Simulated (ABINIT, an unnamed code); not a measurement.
# CsH (Pm-3m): response to strain, field and displacements

How stiff is CsH (Pm-3m), and how do its ions respond?

Main program and level: ABINIT 10.8.3; DFT LDA, scalar-relativistic, plane waves, PseudoDojo norm-conserving pseudopotentials.

## 1. The structure

The structure is cubic, space group Pm-3m (No. 221). Conventional cell: a = 3.636 Å, b = 3.636 Å, c = 3.636 Å, α = 90.00°, β = 90.00°, γ = 90.00°. Cs has 8 H at 3.15 Å nearest. Nearest to H lie 8 Cs at 3.15 Å. Farther neighbours are not listed.

## 2. Relaxation

The harmonic expansion needs vanishing forces, and a free crystal bears no stress, so cell and atoms are brought to rest. Stress is more sensitive to the basis than forces are: the last 3 Ha under the cutoff are smoothed with ecutsm.

The starting cell comes from a relaxation made beforehand in the unnamed code (LDA, PseudoDojo NC).

File relax.abi:

```
# relaxation
ionmov 2
optcell 2
dilatmx 1.08
ntime 40
tolmxf 1.0d-05
tolvrs 1.0d-14
prtwf 0
prtden 0
chksymtnons 0

# basis, mesh and filling
ecut 39.0
ecutsm 3.0
ngkpt 6 6 6
nshiftk 1
shiftk 0.0 0.0 0.0
istwfk *1
occopt 1
nband 5
nstep 100
diemac 9.0
prtebands 0
prtgsr 0
useylm 1

# cell and atoms
acell 6.871226001 6.871226001 6.871226001
rprim 
    1.0 0.0 0.0
    0.0 1.0 0.0
    0.0 0.0 1.0
ntypat 2
znucl 55 1
natom 2
typat 1 2
xred 
    0.0 0.0 0.0
    0.5 0.5 0.5
pp_dirpath "./pseudo"
pseudos "Cs.upf, H.upf"
```

Run with:

```
> OMP_NUM_THREADS=1 mpirun -n 2 abinit relax.abi > relax.log
```

Numbers of over 12 decimals in the logs are rounded to 6 here.

relax.abo, the main output file:

```text
[banners, grids, parts of the stress and lines that vanish by symmetry left out]
- input  file    -> relax.abi
- output file    -> relax.abo
- root for input  files -> relaxi
[...]
Symmetries : space group Pm -3 m (#221); Bravais cP (primitive cubic)
[...]
mpw =        4788          nfft =       91125          nkpt =          20
[...]
== DATASET  1 ==================================================================
[...]
cutoff_energies: {ecut:  39.0, pawecutdg:  -1.0, }
[...]
ETOT  1  -24.005194073979    -2.401E+01 1.965E-02 2.632E+02
 ETOT  2  -24.029000551570    -2.381E-02 2.448E-05 2.701E+00
 ETOT  3  -24.029473673483    -4.731E-04 4.465E-06 4.079E-01
 ETOT  4  -24.029494711397    -2.104E-05 8.667E-07 2.985E-04
 ETOT  5  -24.029494775090    -6.369E-08 9.130E-09 2.785E-05
[...]
At SCF step   13       vres2   =  3.31E-16 < tolvrs=  1.00E-14 =>converged.
[...]
sigma(1 1)= -2.82878069E-07  sigma(3 2)=  0.00000000E+00
  sigma(2 2)= -2.82878069E-07  sigma(3 1)=  0.00000000E+00
  sigma(3 3)= -2.82878069E-07  sigma(2 1)=  0.00000000E+00
[...]
convergence: {deltae:  7.780E-13, res2:  3.314E-16, residm:  4.858E-18, diffor: null, }
etotal    :  -2.40294948E+01
[...]
ETOT  1  -24.029494780901    -2.403E+01 1.680E-10 3.955E-06
[...]
At SCF step    7       vres2   =  1.09E-15 < tolvrs=  1.00E-14 =>converged.
[...]
sigma(1 1)= -2.66515717E-07  sigma(3 2)=  0.00000000E+00
  sigma(2 2)= -2.66515717E-07  sigma(3 1)=  0.00000000E+00
  sigma(3 3)= -2.66515717E-07  sigma(2 1)=  0.00000000E+00
[...]
convergence: {deltae: -5.187E-13, res2:  1.087E-15, residm:  1.246E-18, diffor: null, }
etotal    :  -2.40294948E+01
[...]
ETOT  1  -24.029494746582    -2.403E+01 1.248E-09 1.051E-03
[...]
ETOT  8  -24.029494799080    -5.720E-13 2.025E-17 9.330E-14
 ETOT  9  -24.029494799079     6.857E-13 1.930E-18 4.811E-16
 At SCF step    9       vres2   =  4.81E-16 < tolvrs=  1.00E-14 =>converged.
[...]
sigma(1 1)= -1.91254910E-10  sigma(3 2)=  0.00000000E+00
  sigma(2 2)= -1.91254910E-10  sigma(3 1)=  0.00000000E+00
  sigma(3 3)= -1.91254919E-10  sigma(2 1)=  0.00000000E+00
[...]
convergence: {deltae:  6.857E-13, res2:  4.811E-16, residm:  1.930E-18, diffor: null, }
etotal    :  -2.40294948E+01
[...]
At Broyd/MD step   3, gradients are converged :
[...]
sigma(1 1)= -1.91254910E-10  sigma(3 2)=  0.00000000E+00
  sigma(2 2)= -1.91254910E-10  sigma(3 1)=  0.00000000E+00
  sigma(3 3)= -1.91254919E-10  sigma(2 1)=  0.00000000E+00
[...]
- sigma(1 1)= -5.62691373E-06  sigma(3 2)=  0.00000000E+00
- sigma(2 2)= -5.62691373E-06  sigma(3 1)=  0.00000000E+00
- sigma(3 3)= -5.62691397E-06  sigma(2 1)=  0.00000000E+00
[...]
fcart     -0.0000000000E+00 -0.0000000000E+00 -0.0000000000E+00
           strten     -1.9125491035E-10 -1.9125491035E-10 -1.9125491859E-10
================================================================================

[key lines of the parts left out:]
pressure_GPa:   5.6269E-06
Total energy (etotal) [Ha]= -2.40294947990789E+01
```

Run time: 24 s. Hardware: 2 MPI ranks of Intel Xeon at 2.70GHz, shared host.

Little changed from the start: no atom moved by 0.005 Å and no cell edge by 0.1 %.

Numbers from this step:

```yaml
volume_per_atom: 24.05 Å³
pressure: 5.63e-6 GPa
```

## 3. Self-consistent run for the response

The response is built on these wavefunctions, so the potential is converged far more tightly than an energy would need. The mesh is shifted off Γ, since shifted meshes converge sums over the zone faster. ecutsm smooths the kinetic energy at the cutoff, which the strain response needs since the basis changes with the cell.

File gs.abi:

```
# ground state
tolvrs 1.0d-16
prtden 1
prtwf 1

# basis, mesh and filling
ecut 39.0
ecutsm 3.0
ngkpt 6 6 6
nshiftk 1
shiftk 0.5 0.5 0.5
istwfk *1
occopt 1
nband 5
nstep 100
diemac 9.0
prtebands 0
prtgsr 0
useylm 1

# cell and atoms
acell 6.87223453 6.87223453 6.87223453
rprim 
    1.0 0.0 0.0
    0.0 1.0 0.0
    0.0 0.0 1.0
ntypat 2
znucl 55 1
natom 2
typat 1 2
xred 
    0.0 0.0 0.0
    0.5 0.5 0.5
pp_dirpath "./pseudo"
pseudos "Cs.upf, H.upf"
```

Run with:

```
> OMP_NUM_THREADS=1 mpirun -n 2 abinit gs.abi > gs.log
```

gs.abo, the main output file:

```text
[banners, grids, parts of the stress and lines that vanish by symmetry left out]
- input  file    -> gs.abi
- output file    -> gs.abo
- root for input  files -> gsi
[...]
Symmetries : space group Pm -3 m (#221); Bravais cP (primitive cubic)
[...]
mpw =        3803          nfft =       64000          nkpt =          10
[...]
== DATASET  1 ==================================================================
[...]
cutoff_energies: {ecut:  39.0, pawecutdg:  -1.0, }
[...]
ETOT  1  -24.003788256406    -2.400E+01 8.533E-03 1.846E+02
 ETOT  2  -24.029005182465    -2.522E-02 1.131E-05 1.898E+00
 ETOT  3  -24.029480199126    -4.750E-04 4.567E-06 2.901E-01
 ETOT  4  -24.029501462528    -2.126E-05 7.660E-07 2.210E-04
 ETOT  5  -24.029501530378    -6.785E-08 1.087E-08 2.193E-05
[...]
ETOT 14  -24.029501534684     1.265E-12 5.316E-19 1.252E-16
 ETOT 15  -24.029501534685    -8.349E-13 4.882E-20 1.433E-17
 At SCF step   15       vres2   =  1.43E-17 < tolvrs=  1.00E-16 =>converged.
[...]
sigma(1 1)= -1.84738922E-09  sigma(3 2)=  0.00000000E+00
  sigma(2 2)= -1.84738922E-09  sigma(3 1)=  0.00000000E+00
  sigma(3 3)= -1.84738922E-09  sigma(2 1)=  0.00000000E+00
[...]
convergence: {deltae: -8.349E-13, res2:  1.433E-17, residm:  4.882E-20, diffor: null, }
etotal    :  -2.40295015E+01
[...]
sigma(1 1)= -1.84738922E-09  sigma(3 2)=  0.00000000E+00
  sigma(2 2)= -1.84738922E-09  sigma(3 1)=  0.00000000E+00
  sigma(3 3)= -1.84738922E-09  sigma(2 1)=  0.00000000E+00
[...]
- sigma(1 1)= -5.43520673E-05  sigma(3 2)=  0.00000000E+00
- sigma(2 2)= -5.43520674E-05  sigma(3 1)=  0.00000000E+00
- sigma(3 3)= -5.43520673E-05  sigma(2 1)=  0.00000000E+00
[...]
fcart     -0.0000000000E+00 -0.0000000000E+00 -0.0000000000E+00
           strten     -1.8473892173E-09 -1.8473892208E-09 -1.8473892195E-09
================================================================================

[key lines of the parts left out:]
pressure_GPa:   5.4352E-05
```

It took 6.4 s on 2 MPI ranks; 12 s of CPU time.

This step gave:

- pressure: 5.44e-5 GPa

The cell stands at 5.4e-5 GPa, close enough for phonons.

## 4. The gap at rest

Empty bands on the ground state's density check that the gap assumed so far is there in this cell.

File gap.abi:

```
# empty bands on the ground state's density
iscf -2
getden_filepath "gso_DEN"
tolwfr 1.0d-12
nbdbuf 2
prtwf 0

# basis, mesh and filling
ecut 39.0
ecutsm 3.0
ngkpt 6 6 6
nshiftk 1
shiftk 0.0 0.0 0.0
istwfk *1
occopt 1
nband 9
nstep 100
diemac 9.0
prtebands 0
prtgsr 0
useylm 1

# cell and atoms
acell 6.87223453 6.87223453 6.87223453
rprim 
    1.0 0.0 0.0
    0.0 1.0 0.0
    0.0 0.0 1.0
ntypat 2
znucl 55 1
natom 2
typat 1 2
xred 
    0.0 0.0 0.0
    0.5 0.5 0.5
pp_dirpath "./pseudo"
pseudos "Cs.upf, H.upf"
```

Run with:

```
> OMP_NUM_THREADS=1 mpirun -n 2 abinit gap.abi > gap.log
```

gap.abo, the main output file:

```text
[banners, grids, parts of the stress and lines that vanish by symmetry left out]
- input  file    -> gap.abi
- output file    -> gap.abo
- root for input  files -> gapi
[...]
Symmetries : space group Pm -3 m (#221); Bravais cP (primitive cubic)
[...]
mpw =        3840          nfft =       64000          nkpt =          20
[...]
== DATASET  1 ==================================================================
[...]
cutoff_energies: {ecut:  39.0, pawecutdg:  -1.0, }
[...]
-outvars: echo values of variables after computation
            acell      6.8722345300E+00  6.8722345300E+00  6.8722345300E+00 Bohr
================================================================================
```

Run time: 11 s. Hardware: 2 MPI ranks.

This step gave:

```
gap on the k-mesh : 2.421 eV
```

In this cell the gap on the mesh is 2.4 eV, direct, so fixed occupations hold.

## 5. Linear response at Γ

The derivative of the wavefunctions by k comes first, since the response to a field is built on it; then the field and the displacements that symmetry doesn't supply are solved at q = 0. Strain perturbations add the elastic tensor; with an inversion centre the piezoelectric one vanishes.

It reads the wavefunctions written in step 3.

File dfpt_gamma.abi:

```
ndtset 2

# common to the responses
getwfk_filepath "gso_WFK"
kptopt 2
nqpt 1
qpt 0.0 0.0 0.0
asr 0
chneut 0

# d/dk
rfelfd1 2
rfdir1 1 1 1
iscf1 -3
tolwfr1 1.0d-20

# displacements, field, strain
rfphon2 1
rfatpol2 1 2
rfdir2 1 1 1
rfelfd2 3
getddk2 1
rfstrs2 3
tolvrs2 1.0d-10
prtwf2 0

# basis, mesh and filling
ecut 39.0
ecutsm 3.0
ngkpt 6 6 6
nshiftk 1
shiftk 0.5 0.5 0.5
istwfk *1
occopt 1
nband 5
nstep 100
diemac 9.0
prtebands 0
prtgsr 0
useylm 1

# cell and atoms
acell 6.87223453 6.87223453 6.87223453
rprim 
    1.0 0.0 0.0
    0.0 1.0 0.0
    0.0 0.0 1.0
ntypat 2
znucl 55 1
natom 2
typat 1 2
xred 
    0.0 0.0 0.0
    0.5 0.5 0.5
pp_dirpath "./pseudo"
pseudos "Cs.upf, H.upf"
```

Run with:

```
> OMP_NUM_THREADS=1 mpirun -n 2 abinit dfpt_gamma.abi > dfpt_gamma.log
```

dfpt_gamma.abo, the main output file:

```text
[banners, grids, parts of the stress and lines that vanish by symmetry left out]
- input  file    -> dfpt_gamma.abi
- output file    -> dfpt_gamma.abo
- root for input  files -> dfpt_gammai
[...]
DATASET    1 : space group Pm -3 m (#221); Bravais cP (primitive cubic)
[...]
nfft =       64000          nkpt =         108
[...]
DATASET    2 : space group Pm -3 m (#221); Bravais cP (primitive cubic)
[...]
nfft =       64000          nkpt =         108
[...]
== DATASET  1 ==================================================================
[...]
cutoff_energies: {ecut:  39.0, pawecutdg:  -1.0, }
[...]
-  1.00000   1.00000  180309                  znucl, zion, pspdat
[...]
Perturbation : derivative vs k along direction   1
[...]
-ETOT  1  -9.497045     -9.497E+00 1.641E-02 0.000E+00
 ETOT  2  -9.502614     -5.569E-03 5.903E-04 0.000E+00
 ETOT  3  -9.502745     -1.315E-04 1.456E-05 0.000E+00
 ETOT  4  -9.502750     -4.918E-06 8.532E-07 0.000E+00
 ETOT  5  -9.502751     -2.466E-07 7.315E-08 0.000E+00
[...]
At SCF step   17   max residual=  9.95E-21 < tolwfr=  1.00E-20 =>converged.
[...]
Perturbation : derivative vs k along direction   2
[...]
-ETOT  1  -9.497158     -9.497E+00 1.641E-02 0.000E+00
[...]
At SCF step   17   max residual=  9.70E-21 < tolwfr=  1.00E-20 =>converged.
[...]
Perturbation : derivative vs k along direction   3
[...]
-ETOT  1  -9.497045     -9.497E+00 1.641E-02 0.000E+00
[...]
At SCF step   17   max residual=  9.95E-21 < tolwfr=  1.00E-20 =>converged.
[...]
1        1       1.3269969864    0.0000000000
     1        2       0.0000000000    0.0000000000
     1        3       0.0000000000    0.0000000000
     2        1       0.0000000000    0.0000000000
     2        2       1.3269969864   -0.0000000000
     2        3       0.0000000000    0.0000000000
     3        1       0.0000000000    0.0000000000
     3        2       0.0000000000    0.0000000000
     3        3       1.3269969864    0.0000000000
[...]
== DATASET  2 ==================================================================
[...]
cutoff_energies: {ecut:  39.0, pawecutdg:  -1.0, }
[...]
Perturbation : displacement of atom   1   along direction   1
[...]
-ETOT  1  0.471889     -4.340E+02 2.529E+00 5.515E+01
[...]
At SCF step   10       vres2   =  1.97E-11 < tolvrs=  1.00E-10 =>converged.
[...]
Perturbation : displacement of atom   2   along direction   1
[...]
-ETOT  1  0.467786     -4.389E+01 4.449E-02 7.158E+02
[...]
At SCF step    9       vres2   =  7.56E-11 < tolvrs=  1.00E-10 =>converged.
[...]
Perturbation : homogeneous electric field along direction   1
[...]
-ETOT  1  -65.438708496286     -6.544E+01 5.417E-01 1.060E+04
[...]
At SCF step   11       vres2   =  1.87E-11 < tolvrs=  1.00E-10 =>converged.
[...]
-ETOT  1   4.098884     -1.748E+01 1.502E+00 1.758E+04
[...]
At SCF step   12       vres2   =  1.35E-11 < tolvrs=  1.00E-10 =>converged.
[...]
-ETOT  1   4.099149     -1.748E+01 1.502E+00 1.758E+04
[...]
-ETOT  1   4.098884     -1.748E+01 1.502E+00 1.758E+04
[...]
-ETOT  1  0.439020     -7.572E+00 3.423E-01 9.629E+02
[...]
-ETOT  1  0.439250     -7.571E+00 3.423E-01 9.631E+02
[...]
At SCF step   10       vres2   =  3.81E-13 < tolvrs=  1.00E-10 =>converged.
[...]
-ETOT  1  0.439020     -7.572E+00 3.423E-01 9.629E+02
[...]
ETOT  9  0.113481     -2.621E-11 2.194E-12 2.438E-10
 ETOT 10  0.113481     -1.343E-12 3.255E-13 3.735E-13
 At SCF step   10       vres2   =  3.74E-13 < tolvrs=  1.00E-10 =>converged.
[...]
Dielectric tensor, in cartesian coordinates,
[...]
1    4   1    4         4.2005303835        -0.0000000000
   1    4   2    4        -0.0000000000        -0.0000000000
   1    4   3    4        -0.0000000000        -0.0000000000
   2    4   1    4        -0.0000000000        -0.0000000000
   2    4   2    4         4.2005303835        -0.0000000000
   2    4   3    4        -0.0000000000        -0.0000000000
   3    4   1    4        -0.0000000000        -0.0000000000
   3    4   2    4        -0.0000000000        -0.0000000000
   3    4   3    4         4.2005303835        -0.0000000000
  Effective charges, in cartesian coordinates,
[...]
1    1   1    4         1.1615743002         0.0000000000
   2    1   1    4         0.0000000000         0.0000000000
   3    1   1    4         0.0000000000         0.0000000000
   1    2   1    4        -1.1616167320         0.0000000000
   2    2   1    4         0.0000000000         0.0000000000
[...]
Effective charges, in cartesian coordinates,
[...]
Rigid-atom elastic tensor , in cartesian coordinates,
[...]
Rigid-atom proper piezoelectric tensor, in cartesian coordinates,
[...]
2    4   2    6         0.0000000000         0.0000000000
   2    4   3    6         0.0000000000         0.0000000000
   3    4   1    5         0.0000000000         0.0000000000
   3    4   2    5         0.0000000000         0.0000000000
   3    4   3    5         0.0000000000         0.0000000000
   3    4   1    6         0.0000000000         0.0000000000
   3    4   2    6         0.0000000000         0.0000000000
   3    4   3    6         0.0000000000         0.0000000000
  Phonon wavevector (reduced coordinates) :  0.00000  0.00000  0.00000
 Phonon energies in Hartree :
[...]
Phonon frequencies in cm-1    :
- -7.289464E-02 -7.289403E-02 -7.289222E-02  4.173176E+02  4.173176E+02
-  4.173176E+02
  Phonon at Gamma, with non-analyticity in the
[...]
Phonon energies in Hartree :
[...]
Phonon frequencies in cm-1    :
- -7.289464E-02 -7.289403E-02 -7.288597E-02  4.173176E+02  4.173176E+02
-  7.090114E+02
  Phonon at Gamma, with non-analyticity in the
[...]
Phonon energies in Hartree :
[...]
Phonon frequencies in cm-1    :
- -7.289464E-02 -7.289222E-02 -7.288779E-02  4.173176E+02  4.173176E+02
-  7.090114E+02
  Phonon at Gamma, with non-analyticity in the
[...]
Phonon energies in Hartree :
[...]
Phonon frequencies in cm-1    :
- -7.289403E-02 -7.289222E-02 -7.288839E-02  4.173176E+02  4.173176E+02
-  7.090114E+02
[...]
fcart2     0.0000000000E+00  0.0000000000E+00  0.0000000000E+00
           strten2     0.0000000000E+00  0.0000000000E+00  0.0000000000E+00
================================================================================
```

Wall time 4.5 min (2 MPI ranks); 9 min of CPU time.

This step gave:

* miss of the charge sum rule: 4.24e-5 e
* largest acoustic frequency at the zone centre before the sum rule: -0.07 cm⁻¹
* highest optical zone-centre mode (no LO-TO term): 417.3 cm⁻¹
* lowest optical zone-centre mode: 417.3 cm⁻¹
* mean high-frequency dielectric constant: 4.200
* largest Born charge in size (third of the trace): 1.162 e

Born charge (rows field, columns displacement), before the sum rule (e), principal values of the symmetric part by kind of site:

```csv
atom,atoms with these values,low,middle,high,mean
Cs1,1,1.16,1.16,1.16,1.16
H2,1,-1.16,-1.16,-1.16,-1.16
```

In full for H2:

```
-1.16  0.00  0.00
 0.00 -1.16  0.00
 0.00  0.00 -1.16
```

High-frequency dielectric tensor:

```
4.20 0.00 0.00
0.00 4.20 0.00
0.00 0.00 4.20
```

The acoustic modes at Γ come out as far as 0.1 cm⁻¹ from zero, where they should vanish, a small numerical error; the Born charges miss their sum rule by 4.2e-5 e, which is good.

(Part 1 of 3 ends here.)

[Host names and launcher messages were left out of these logs when they were recorded.]

[Logs are printed without paths, hosts, clocks, repeated set-up lines and the standing remarks that a program may print on its own settings, such as how far it seeks lower states.]

[Hosts, paths, dates, database ids (printed as entryN), source tags and the programs' standing remarks are cut or masked in the printed files.]
